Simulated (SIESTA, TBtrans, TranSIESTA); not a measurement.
# 4 layers of MgO(001) between Fe(100) leads: electron transport, part 3 of 3

The experiment to be met: epitaxial Fe/MgO/Fe(001) junctions reach 405 % at room temperature with 1.50 nm of MgO and 914 % at 3 K with 2.18 nm (Exceeding 400% tunnel magnetoresistance at room temperature in epitaxial Fe/MgO/Fe(001) junctions (2021), arXiv 2011.08739). Aim: the magnetoresistance of 4 layers of MgO(001) between Fe(100) leads. The current runs along the third cell vector; the first and last atoms are layers of the leads.

SIESTA 5.4.2, TranSIESTA 5.4.2 and TBtrans 5.4.2; PBE, numerical atomic orbitals (SZP), PseudoDojo norm-conserving files converted to PSML; Green functions with half-infinite leads (the session's first sound run).

So far, conductance (G₀): step 4 (transmission at zero bias, case parallel) 0.00393; step 12 (other starting moments, case antiparallel) 1.0e-4.

**15. Self-consistent junction under bias, case antiparallel, bias 0.5 V (continued)**

Electrostatic, planar mean. The potential energy less that at 0 V, bias 0.5 V by z:

z (Å), potential energy less that at 0 V, bias 0.5 V (eV) and a bar from the least value:
```
        0      0.250 ##############################
        1      0.250 ##############################
        2      0.250 ##############################
        3      0.250 ##############################
        4      0.250 ##############################
        5      0.251 ##############################
        6      0.251 ##############################
        7      0.251 ##############################
        8      0.252 ##############################
        9      0.252 ##############################
       10      0.253 ##############################
       11      0.254 ##############################
       12      0.221 ############################
       13      0.185 ##########################
       14      0.128 #######################
       15      0.077 ####################
       16      0.015 ################
       17     -0.040 #############
       18     -0.107 #########
       19     -0.177 #####
       20     -0.222 ##
       21     -0.249 
       22     -0.254 
       23     -0.251 
       24     -0.250 
       25     -0.251 
       26     -0.251 
       27     -0.251 
       28     -0.251 
       29     -0.251 
       30     -0.251 
       31     -0.251
```

The open region is not held to a fixed charge; it ends 0.025 electron over neutrality, which is small. Between means over 1.5 Å inside either lead (below z = 10.6 and above 21.2 Å) the potential energy changes by 101 % of the bias.

**16. Transmission and current under bias, case antiparallel, bias 0.5 V**

This step: PBE, numerical atomic orbitals (SZP), PseudoDojo norm-conserving files converted to PSML; open system by non-equilibrium Green functions (TBtrans 5.4.2).

TBT.fdf reads:

```
TS.Voltage 0.5 eV
%block TBT.k
  18 0 0 0.0
  0 18 0 0.0
  0 0 1 0.0
%endblock TBT.k
%block TBT.Contour.line
  from -1.02 eV to 1.02 eV
  delta 0.04 eV
  method mid-rule
%endblock TBT.Contour.line
TBT.T.Bulk true
TBT.DOS.Gf true
TBT.T.Eig 0
TBT.Elecs.Eta 0.0001 eV
%include DEV.fdf
```

Command:

```
$ OMP_NUM_THREADS=1 mpirun -n 4 tbtrans TBT.fdf > antiparallel.tbt0.5.out
```

Wall time 3.5 min (4 MPI ranks of Arm Neoverse V1, shared host); peak memory 0.27 GiB.

Each spin; bias 0.5 V. Transmission against energy, zero at the mean Fermi level:

```csv
energy (eV),up,down
-1.000,1.5e-4,7.8e-5
-0.960,1.9e-4,6.3e-5
-0.920,2.7e-4,5.8e-5
-0.880,1.8e-4,5.4e-5
-0.840,8.5e-5,5.7e-5
-0.800,7.0e-5,6.0e-5
-0.720,6.3e-5,5.8e-5
-0.680,5.1e-5,5.3e-5
-0.640,6.6e-5,5.0e-5
-0.560,6.4e-5,4.7e-5
-0.520,5.5e-5,4.8e-5
-0.440,3.8e-5,5.2e-5
-0.400,3.6e-5,5.1e-5
-0.360,4.4e-5,5.3e-5
-0.280,1.0e-4,6.8e-5
-0.240,1.1e-4,1.0e-4
-0.200,0.00164,6.9e-5
-0.120,9.2e-5,9.9e-5
-0.080,1.1e-4,9.5e-5
-0.040,1.2e-4,9.2e-5
0.000,1.4e-4,7.3e-5
0.040,1.6e-4,6.2e-5
0.080,1.8e-4,5.0e-5
0.120,7.6e-4,4.9e-5
0.200,2.3e-4,8.0e-5
0.240,2.5e-4,1.0e-4
0.280,3.4e-4,1.5e-4
0.360,4.6e-4,1.1e-4
0.400,5.0e-4,1.3e-4
0.440,5.5e-4,1.5e-4
0.520,7.4e-4,2.1e-4
0.560,8.3e-4,0.00922
0.640,9.2e-4,2.9e-4
0.680,1.0e-3,3.2e-4
0.720,0.00108,3.6e-4
0.800,0.00125,5.9e-4
0.840,0.00145,6.9e-4
0.880,0.00163,7.7e-4
0.960,0.00216,9.3e-4
1.000,0.00256,0.00112
```

The current is 7.46 nA for both spins, so I/V is 1.9e-4 G0. TBtrans prints each spin apart. One point of the energy grid, at -0.20 eV, carries about 31 % of the thermally weighted sum, so the grid doesn't resolve T(E) there and the value is uncertain. By hand: Landauer's sum over the window from -0.25 to 0.25 eV: T (mean of the spins) at five even points is 1.0e-4, 9.3e-5, 1.1e-4, 3.7e-4, 1.9e-4, Simpson's rule gives a mean of 2.0e-4, and I ≈ 77.48 µS × 2.0e-4 × 0.5 V = 7.64 nA, with sharp Fermi edges.

**17. Current against voltage, case antiparallel**

This step: PBE, numerical atomic orbitals (SZP), PseudoDojo norm-conserving files converted to PSML; open system by non-equilibrium Green functions (SIESTA post-processed).

Current through one cell, both spins against bias:

```csv
bias (V),self-consistent (nA),from the zero-bias transmission (nA)
0.000,0,0
0.250,1.76,3.32
0.500,7.46,10.4
```

**18. Magnetoresistance**

This step: magnetoresistance from the two alignments (SIESTA post-processed).

The two alignments give the magnetoresistance, (G parallel − G antiparallel) / G antiparallel.

This step gave:

| Property | Result |
| --- | --- |
| conductance, parallel | 0.003930 G₀ |
| conductance, antiparallel | 1.03e-4 G₀ |
| magnetoresistance | 3733 % |

**19. What came out**

| Property | Result |
| --- | --- |
| conductance, parallel | 0.00393 G₀ |
| conductance, antiparallel | 1.0e-4 G₀ |
| current at 0.5 V, parallel | 97.3 nA |
| current at 0.5 V, antiparallel | 7.46 nA |
| magnetoresistance | 3733 % |

In words: Turning one lead's moments takes the conductance from 0.00393 to 1.0e-4 G0, a magnetoresistance of (0.003930 − 1.03e-4) / 1.03e-4 = 3733 %. Against the measured 405 to 914 %, the computed 3733 % is far larger: the model has no disorder, vacancies, magnons or spin-orbit coupling, which mostly add antiparallel current in real samples. In the case parallel the junction passes 0.29 % of what the lead's channels allow, which is tunnelling. A band edge or a sharp feature lies within a few thermal energies of the Fermi level, so the conductance differs from T(E_F), and it and the thermopower move with small shifts of the levels. Its spin polarisation (up − down)/(up + down) at the Fermi level is 79 %, and it runs from -41 to 94 % within 0.08 eV. At 0.5 V the self-consistent current is 0.76 times what the zero-bias transmission gives. At 0.5 V, 100 % of the bias drops between the leads' faces. The geometry stands as built, unrelaxed; at zero bias the first case bears forces up to 1.3 eV/Å on atoms away from the electrode layers. In the case parallel T(E), summed over spins, doesn't run one way near the Fermi level; it lies from 0.0049 to 0.017 within 0.08 eV. The transverse mesh and the energy step were not refined, so the conductance is not shown to be converged. TranSIESTA warns that the electrodes have fewer than the 20 k-points along the current that it recommends. The barrier is strained to the lead's lattice, with one termination and registry; semilocal functionals give it too small a gap. Moments are collinear throughout. Of the session's 18 records, 1 is not shown: repeated electrode runs and relaxations, cycles of the same form as earlier ones, some side tests of settings, or summaries that rest on unsound runs.

[Logs are printed without paths, hosts, clocks, repeated set-up lines and the standing remarks that a program may print on its own settings, such as how far it seeks lower states.]

[Hosts, paths, dates, database ids (printed as entryN), source tags and the programs' standing remarks are cut or masked in the printed files.]
